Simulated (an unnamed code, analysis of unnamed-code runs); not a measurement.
# Sr4P2O(001): segregation of Ag_Sr

How does the energy of Ag_Sr change with depth under the (001) face of Sr4P2O? Model: a cell of 56 host atoms with 1 Sr taken out and 1 Ag put in, a symmetric slab with vacuum.

Program: the unnamed code. Level of theory: plane-wave PAW DFT, PBE; a slab with vacuum, neutral defects. Results are calculated unless marked as measured.

### 1. Starting point

The cell holds 56 atoms: 31 Sr, 16 P, 8 O and 1 Ag. Its edges and angles: a = 9.629 Å, b = 9.629 Å, c = 27.000 Å, α = 90.0°, β = 90.0°, γ = 90.0°. It derives from Sr4P2O (space group I4/mmm), repeated 2×2×1. Vacuum lies along c. Nearest the centre at fractional (0.783, 0.750, 0.750): Ag43 at 0.00 Å, O55 at 2.55 Å, P38 at 3.15 Å, P52 at 3.17 Å, Sr46 at 3.62 Å, Sr45 at 3.62 Å, Sr32 at 3.63 Å, Sr17 at 3.63 Å.

As a file:

```xyz
56
Lattice="9.6285 0.0000 0.0000 0.0000 9.6285 0.0000 0.0000 0.0000 27.0000" Properties=species:S:1:pos:R:3
Sr    2.7216    2.4042   20.2403
Sr    4.8171    5.1244    6.7611
Sr    4.8208    2.3711   17.2923
Sr    2.4574    4.8206   17.5551
Sr    4.8296    4.5131   12.3391
Sr    2.1117    2.4185   14.6595
Sr    2.4175    4.7899    9.4558
Sr    4.8513    2.4087    9.1647
P     2.3065    2.4123    7.3185
P     4.8204    4.7131   19.6831
P     4.8194    4.9008   15.3300
P     2.5031    2.4074   11.6699
O     2.4293    2.4127   17.7132
O     4.8243    4.8316    9.2907
Sr    2.1037    7.2283   20.2397
Sr    4.8302    9.3188    6.7605
Sr    4.8204    7.2718   17.8350
Sr    2.3693    9.6347   17.5451
Sr    4.8193    9.9349   12.3436
Sr    2.7200    7.2215   14.6581
Sr    2.4182    9.6574    9.4450
Sr    4.7992    7.2233    9.7099
P     2.5389    7.2218    7.3193
P     4.8207    9.7582   19.6814
P     4.8206    9.5318   15.3334
P     2.3189    7.2248   11.6679
O     2.3976    7.2277   17.7118
O     4.8255    9.6143    9.2859
Sr    6.9189    2.4149   20.2411
Sr    9.6418    4.5086    6.7611
Sr    9.6349    2.4576   17.8354
Sr    7.1833    4.8210   17.5483
Sr    9.6332    5.1236   12.3416
Sr    7.5335    2.4093   14.6579
Sr    7.2320    4.8427    9.4457
Sr    9.6137    2.4101    9.7110
P     7.3532    2.4091    7.3201
P     9.6328    4.9462   19.6810
P     9.6351    4.7175   15.3327
P     7.1323    2.4086   11.6683
O     7.2120    2.4141   17.7146
O     9.6392    4.8017    9.2911
Ag    7.5372    7.2246   20.2397
Sr    9.6326    9.9433    6.7609
Sr    9.6351    7.1847   17.2900
Sr    7.2721    9.6359   17.5541
Sr    9.6439    9.3283   12.3408
Sr    6.9255    7.2314   14.6616
Sr    7.2322    9.6042    9.4561
Sr    9.6655    7.2242    9.1641
P     7.1215    7.2230    7.3187
P     9.6366    9.5283   19.6841
P     9.6343    9.7169   15.3307
P     7.3165    7.2233   11.6710
O     7.2434    7.2283   17.7092
O     9.6390    9.6472    9.2883
```

The cell's shortest repeat is 9.6 Å.

### 2. The clean slab

The slab is cut stoichiometric, symmetric and without a dipole, at the in-plane lattice of the database's bulk structure, and all its atoms relax. Miller indices refer to pymatgen's conventional standard cell, whose axes can be ordered otherwise than in the space-group symbol.

File slab/input.yaml:

```yaml
crystal:
  lattice:
    - [4.814256, 0.0, 0.0]
    - [0.0, 4.814256, 0.0]
    - [0.0, 0.0, 27.0]
  atoms:
    - { symbol: Sr, position: [0.5, 0.5, 0.7518156] }
    - { symbol: Sr, position: [1.0, 1.0, 0.2481844] }
    - { symbol: Sr, position: [1.0, 0.5, 0.6481053] }
    - { symbol: Sr, position: [0.5, 1.0, 0.6481053] }
    - { symbol: Sr, position: [1.0, 1.0, 0.4556049] }
    - { symbol: Sr, position: [0.5, 0.5, 0.5443951] }
    - { symbol: Sr, position: [0.5, 1.0, 0.3518946] }
    - { symbol: Sr, position: [1.0, 0.5, 0.3518946] }
    - { symbol: P, position: [0.5, 0.5, 0.2718843] }
    - { symbol: P, position: [1.0, 1.0, 0.7281157] }
    - { symbol: P, position: [1.0, 1.0, 0.568095] }
    - { symbol: P, position: [0.5, 0.5, 0.431905] }
    - { symbol: O, position: [0.5, 0.5, 0.6481053] }
    - { symbol: O, position: [1.0, 1.0, 0.3518946] }
basis:
  ecutwfc: 420
  xc_grid: 2
hamiltonian:
  xc: pbe
  pseudopotentials: { kind: paw, paw: { folder: soft_1 } }
kpoints:
  mp_grid: { grid: [2, 2, 1] }
scf:
  occupations: { method: fermi_dirac, width: 0.01 }
  max_iter: 80
relax:
  f_tol: 0.01
  max_steps: 100
  random_displacement: { amplitude: 0.03, seed: 8152 }
output:
  forces: true
  eigenvalues: true
```

The run is started by

```
$ dft run input.yaml --threads 32 --pin off --max-ram 84787MiB --backend cuda --events-out ev --progress --plain --runs-dir out --max-vram 78GiB
```

The log of the run:

```text
[...]
Engine: dft, aarch64-unknown-linux-gnu
[...]
Pseudopotential: Sr, paw, valence charge 10, recommended cutoff 420 eV (normal), soft_1/Sr.paw
Pseudopotential: P, paw, valence charge 5, recommended cutoff 420 eV (normal), soft_1/P.paw
Pseudopotential: O, paw, valence charge 6, recommended cutoff 420 eV (normal), soft_1/O.paw
Functional definition: PBE
[...]
Crystal: 14 atoms, lattice volume = 625.781 Å³
Basis set: ecut = 420 eV, 12135 PW (Γ), exchange–correlation on 72×72×384 points (8 copies of the dense FFT grid, shifted against one another)
Bands: 70, of which v1, the nominal top of the filled ones, is band 56 counted from 1 (55 counted from 0)
[...]
k-points: 4
[...]
relax step   1: F+E_penalty+E_count = -32525.73822567 eV  Δ(F+E_penalty+E_count) = +0.000e0 eV  max|allowed force component| = 3.050e-1 eV/Å  Δτ_max = 0.0000 Å  (11 SCF iters, dr2 threshold 2.50e-6 eV [...]
[...]
preconditioner: auto → Resta (q_TF=auto, 2.048 Å⁻¹)  ε∞=2.2  [insulator: Δε(μ)=1.252 eV  Ē_g=12.935 eV  σ=0.010 eV  W_gap=1.00  n_scr=96 (ndim 8)  ℏωp=14.2 eV  f_vac=0.386  D(μ)=0.00/eV (n_scr^D=0)  ε [...]
SCF iter   2: F=—  HF=-32525.692279 eV  |F-HF|=—  |Δ(HF+E_count)|=   3.82e-3  Δρ=1.50e-3  dr2=1.71e-2  ethr=6.66e-5  ⟨swp⟩=4.8  Hψ=453  notcnv=0  defer=19
[...]
SCF iter   7: F=-32525.693803 eV  HF=-32525.693803 eV  |F-HF|=4.57e-7  |Δ(HF+E_count)|=   1.44e-6  Δρ=1.28e-5  dr2=8.96e-7  ethr=5.19e-9  ⟨swp⟩=21.2  Hψ=1615  notcnv=0
SCF 2 converged in 7 iterations: F = -32525.693803 eV  dr2 = 8.96e-7
[...]
relax step   8: F+E_penalty+E_count = -32525.94704311 eV  Δ(F+E_penalty+E_count) = -6.092e-4 eV  max|allowed force component| = 1.533e-3 eV/Å  Δτ_max = 0.0126 Å  (6 SCF iters, accepted)
[...]
--- Band table (eV) ---
[...]
--- Relaxed structure (8 steps of the walk, 7 accepted, 0 SCFs on fresh bases) ---
[...]
```

The job ended after 5.8 s (1 × NVIDIA GB200 with 32 threads of Arm Neoverse V2, shared host; peak memory 1.1 GiB; 21 s of CPU time).

Step by step:

```csv
step,energy less that of the first step (eV),largest force component (eV/Å)
1,0.0000,0.3050
2,0.0444,0.6447
3,-0.0733,0.2761
4,-0.1255,0.2043
5,-0.1656,0.0535
6,-0.1987,0.0413
7,-0.2082,0.0122
8,-0.2088,0.0015
```

Relaxation step 2 was tried and not accepted.

The atoms that moved most (Å, from the sites as typed, ahead of the random displacement, the mean shift of all atoms taken out):

```csv
atom,dx,dy,dz,length
O14,0.015,0.000,-0.343,0.343
O13,0.015,0.000,0.343,0.343
Sr6,-0.208,0.000,-0.064,0.217
Sr5,-0.208,0.000,0.064,0.217
Sr1,-0.184,0.000,-0.008,0.184
Sr2,-0.184,0.000,0.008,0.184
P12,0.152,0.000,-0.006,0.152
P11,0.152,0.000,0.006,0.152
```

The relaxed structure:

```
Sr P O
1.0
     4.81426    0.00000    0.00000
     0.00000    4.81426    0.00000
     0.00000    0.00000   27.00000
Sr P O
8 4 2
Direct
  0.46348 0.50083 0.75155
  0.96351 0.00092 0.24849
  0.00365 0.50081 0.65112
  0.51524 0.00083 0.65122
  0.95856 0.00088 0.45799
  0.45856 0.50087 0.54205
  0.50368 0.00087 0.34891
  0.01527 0.50087 0.34882
  0.53306 0.50083 0.27176
  0.03303 0.00081 0.72827
  0.03326 0.00080 0.56832
  0.53328 0.50083 0.43172
  0.50479 0.50082 0.66082
  0.00482 0.00087 0.33922
```

With the common shift taken out, atoms move by up to 0.34 Å from the bulk-cut sites, and by up to 0.34 Å along the normal.

On a dense mesh the slab's energy differs by 52 meV an atom, so the supercells take one more k-point along each vector.

### 3. Does the supercell reconstruct?

The clean supercell is relaxed from displaced atoms, since a reconstruction that only the larger cell allows would otherwise be counted to the defect.

File pristine.relax/input.yaml:

```yaml
crystal:
  lattice:
    - [9.628512, 0.0, 0.0]
    - [0.0, 9.628512, 0.0]
    - [0.0, 0.0, 27.0]
  atoms:
    - { symbol: Sr, position: [0.23173824, 0.25041401, 0.75154844] }
    - { symbol: Sr, position: [0.48175586, 0.50046063, 0.2484899] }
    - { symbol: Sr, position: [0.50182665, 0.25040733, 0.65112403] }
    - { symbol: Sr, position: [0.25762041, 0.50041251, 0.65121655] }
[... 46 atom lines left out ...]
    - { symbol: P, position: [0.76653032, 0.75041653, 0.27176405] }
    - { symbol: P, position: [1.01651672, 1.00040415, 0.72827463] }
    - { symbol: P, position: [1.01662803, 1.0004009, 0.56831876] }
    - { symbol: P, position: [0.76664231, 0.75041527, 0.43172067] }
    - { symbol: O, position: [0.75239509, 0.7504102, 0.66081823] }
    - { symbol: O, position: [1.00241076, 1.0004337, 0.33921951] }
basis:
  ecutwfc: 420
  xc_grid: 2
hamiltonian:
  xc: pbe
  pseudopotentials: { kind: paw, paw: { folder: soft_1 } }
kpoints:
  mp_grid: { grid: [2, 2, 1] }
scf:
  occupations: { method: fermi_dirac, width: 0.01 }
  max_iter: 100
output:
  forces: true
relax:
  f_tol: 0.015
  max_steps: 80
  random_displacement: { amplitude: 0.05, seed: 8161 }
```

The log of the run:

```text
[... repeated set-up lines and file paths are left out, and long positions are rounded to six places ...]
[...]
Crystal: 56 atoms, lattice volume = 2503.123 Å³
Basis set: ecut = 420 eV, 48823 PW (Γ), exchange–correlation on 144×144×384 points (8 copies of the dense FFT grid, shifted against one another)
Bands: 280, of which v1, the nominal top of the filled ones, is band 224 counted from 1 (223 counted from 0)
[...]
k-points: 4
[...]
relax step   1: F+E_penalty+E_count = -130106.20394221 eV  Δ(F+E_penalty+E_count) = +0.000e0 eV  max|allowed force component| = 6.677e-1 eV/Å  Δτ_max = 0.0000 Å  (11 SCF iters, dr2 threshold 5.63e-6 e [...]
[...]
relax step   9: F+E_penalty+E_count = -130107.20564108 eV  Δ(F+E_penalty+E_count) = -5.854e-6 eV  max|allowed force component| = 1.579e-2 eV/Å  Δτ_max = 0.0000 Å  (5 SCF iters, accepted)
[...]
relax step  10: F+E_penalty+E_count = -130107.20802208 eV  Δ(F+E_penalty+E_count) = -2.381e-3 eV  max|allowed force component| = 4.164e-3 eV/Å  Δτ_max = 0.0236 Å  (7 SCF iters, accepted)
[...]
--- Relaxed structure (10 steps of the walk, 9 accepted, 0 SCFs on fresh bases) ---
[...]
```

The job ended after 13 s (1 × NVIDIA GB200 with 32 threads; peak memory 1.5 GiB).

Atoms end at most 0.51 Å from the small cell's positions: the larger cell lets the slab distort, and the defects are built on the new structure.

### 4. The defect, layer by layer

Each layer's defect is relaxed from random displacements. Layer 1 is shown in full.

File layer1_M1.relax/input.yaml:

```yaml
crystal:
  lattice:
    - [9.628512, 0.0, 0.0]
    - [0.0, 9.628512, 0.0]
    - [0.0, 0.0, 27.0]
  atoms:
    - { symbol: Sr, position: [0.28266371, 0.24969104, 0.74963961] }
    - { symbol: Sr, position: [0.50029439, 0.53221167, 0.25040938] }
    - { symbol: Sr, position: [0.50068201, 0.24625821, 0.64045704] }
    - { symbol: Sr, position: [0.25521607, 0.50065628, 0.65018846] }
    - { symbol: Sr, position: [0.50159624, 0.46871985, 0.45700521] }
    - { symbol: Sr, position: [0.21932078, 0.25117855, 0.54294341] }
    - { symbol: Sr, position: [0.25107862, 0.49746911, 0.35021304] }
    - { symbol: Sr, position: [0.50384345, 0.2501616, 0.3394331] }
    - { symbol: P, position: [0.23954646, 0.25053998, 0.27105695] }
    - { symbol: P, position: [0.5006374, 0.48948942, 0.72900443] }
    - { symbol: P, position: [0.50053338, 0.50898865, 0.56777626] }
    - { symbol: P, position: [0.25996447, 0.25002953, 0.43221933] }
    - { symbol: O, position: [0.25230729, 0.25058006, 0.65604299] }
    - { symbol: O, position: [0.50104281, 0.50179918, 0.34410147] }
    - { symbol: Sr, position: [0.21849166, 0.75071333, 0.74961946] }
    - { symbol: Sr, position: [0.50165695, 0.96783597, 0.25038771] }
    - { symbol: Sr, position: [0.50063418, 0.7552346, 0.66055571] }
    - { symbol: Sr, position: [0.24607235, 1.00064315, 0.64981957] }
    - { symbol: Sr, position: [0.50052112, 1.0318163, 0.4571722] }
    - { symbol: Sr, position: [0.28249196, 0.75001136, 0.54289302] }
    - { symbol: Sr, position: [0.25115354, 1.00299686, 0.34981333] }
    - { symbol: Sr, position: [0.49843328, 0.75019843, 0.35962769] }
    - { symbol: P, position: [0.26368584, 0.75004156, 0.27108703] }
    - { symbol: P, position: [0.50066668, 1.0134737, 0.72894] }
    - { symbol: P, position: [0.50065894, 0.98995345, 0.56790264] }
    - { symbol: P, position: [0.24084164, 0.75035448, 0.43214367] }
    - { symbol: O, position: [0.24901362, 0.7506599, 0.65599393] }
    - { symbol: O, position: [0.50116262, 0.99852004, 0.34392353] }
    - { symbol: Sr, position: [0.71858725, 0.25080452, 0.74967206] }
    - { symbol: Sr, position: [1.00137845, 0.46825727, 0.25040935] }
    - { symbol: Sr, position: [1.00066221, 0.25523825, 0.6605688] }
    - { symbol: Sr, position: [0.74604983, 0.50069811, 0.64993614] }
    - { symbol: Sr, position: [1.00048577, 0.53212444, 0.45709475] }
    - { symbol: Sr, position: [0.78242059, 0.25022746, 0.54288358] }
    - { symbol: Sr, position: [0.75110161, 0.50295457, 0.34984137] }
    - { symbol: Sr, position: [0.99846218, 0.25030476, 0.35966713] }
    - { symbol: P, position: [0.76368841, 0.25020459, 0.27111652] }
    - { symbol: P, position: [1.00045053, 0.51370769, 0.72892658] }
    - { symbol: P, position: [1.00068348, 0.48995025, 0.56787719] }
    - { symbol: P, position: [0.74075101, 0.25015477, 0.43216073] }
    - { symbol: O, position: [0.7490256, 0.25072238, 0.6560978] }
    - { symbol: O, position: [1.00110728, 0.4986924, 0.3441152] }
    - { symbol: Ag, position: [0.78280082, 0.75033389, 0.74961685] }
    - { symbol: Sr, position: [1.00042708, 1.03269265, 0.25040504] }
    - { symbol: Sr, position: [1.00068472, 0.74618971, 0.64036996] }
    - { symbol: Sr, position: [0.75526345, 1.0007708, 0.65015061] }
    - { symbol: Sr, position: [1.00160053, 0.96881567, 0.45706589] }
    - { symbol: Sr, position: [0.71927264, 0.7510442, 0.54302178] }
    - { symbol: Sr, position: [0.75112253, 0.99747083, 0.35022698] }
    - { symbol: Sr, position: [1.00383957, 0.75029682, 0.33941031] }
    - { symbol: P, position: [0.73962426, 0.75016471, 0.27106472] }
    - { symbol: P, position: [1.00084335, 0.98958975, 0.72904201] }
    - { symbol: P, position: [1.00060275, 1.0091789, 0.56780327] }
    - { symbol: P, position: [0.75987726, 0.75019804, 0.43225892] }
    - { symbol: O, position: [0.75228571, 0.75071332, 0.65589775] }
    - { symbol: O, position: [1.00109073, 1.00194206, 0.34401289] }
basis:
  ecutwfc: 420
  xc_grid: 2
hamiltonian:
  xc: pbe
  pseudopotentials: { kind: paw, paw: { folder: soft_1 } }
kpoints:
  mp_grid: { grid: [2, 2, 1] }
magnetization:
  spin_polarized: true
  initial_magnetization: 1
  spin_locking: { lock_magnetization: hard }
scf:
  occupations: { method: fermi_dirac, width: 0.01 }
  max_iter: 80
output:
  forces: true
relax:
  f_tol: 0.03
  max_steps: 90
  random_displacement: { amplitude: 0.05, seed: 8153 }
```

The log of the run:

```text
[...]
Crystal: 56 atoms, lattice volume = 2503.123 Å³
Basis set: ecut = 420 eV, 48823 PW (Γ), exchange–correlation on 144×144×384 points (8 copies of the dense FFT grid, shifted against one another)
Bands: 285, of which v1, the nominal top of the filled ones, is band 229 counted from 1 (228 counted from 0)
[...]
spin=Collinear: LDOS preconditioning applied to the charge; magnetization (m = ρ↑ − ρ↓) channel mixes plain (no charge-response kernel on spin).
[...]
SCF 1 converged in 17 iterations: F = -134149.205520 eV  dr2 = 1.32e-6
[...]
relax step   1: F+E_penalty+E_count = -134149.20552001 eV  Δ(F+E_penalty+E_count) = +0.000e0 eV  max|allowed force component| = 1.148e0 eV/Å  Δτ_max = 0.0000 Å  (17 SCF iters, dr2 threshold 2.25e-5 eV [...]
[...]
relax step   2: F+E_penalty+E_count = -134149.89117628 eV  Δ(F+E_penalty+E_count) = -6.857e-1 eV  max|allowed force component| = 8.849e-1 eV/Å  Δτ_max = 0.1967 Å  (15 SCF iters, dr2 threshold 8.23e-5  [...]
[...]
SCF 5 converged in 9 iterations: F = -134150.801379 eV  dr2 = 2.92e-6
[...]
SCF 9 converged in 14 iterations: F = -134151.205259 eV  dr2 = 9.14e-7
[...]
SCF 11 converged in 12 iterations: F = -134151.209834 eV  dr2 = 2.08e-7
[...]
SCF 23 converged in 16 iterations: F = -134151.342721 eV  dr2 = 1.68e-8
[...]
--- Relaxed structure (23 steps of the walk, 23 accepted, 0 SCFs on fresh bases) ---
[...]
```

The job ended after 56 s (1 × NVIDIA GB200 with 32 threads; peak memory 1.9 GiB; 4.6 min of CPU time).

[end of part 1 of 2]

[Logs are printed without paths, hosts, clocks, repeated set-up lines and the standing remarks that a program may print on its own settings, such as how far it seeks lower states.]

[Hosts, paths, dates, database ids (printed as entryN), source tags and the programs' standing remarks are cut or masked in the printed files.]

[Maps of the electrostatic potential energy from the unnamed code leave out the sawtooth potential of an applied field or a dipole correction, so their vacuum need not be flat.]
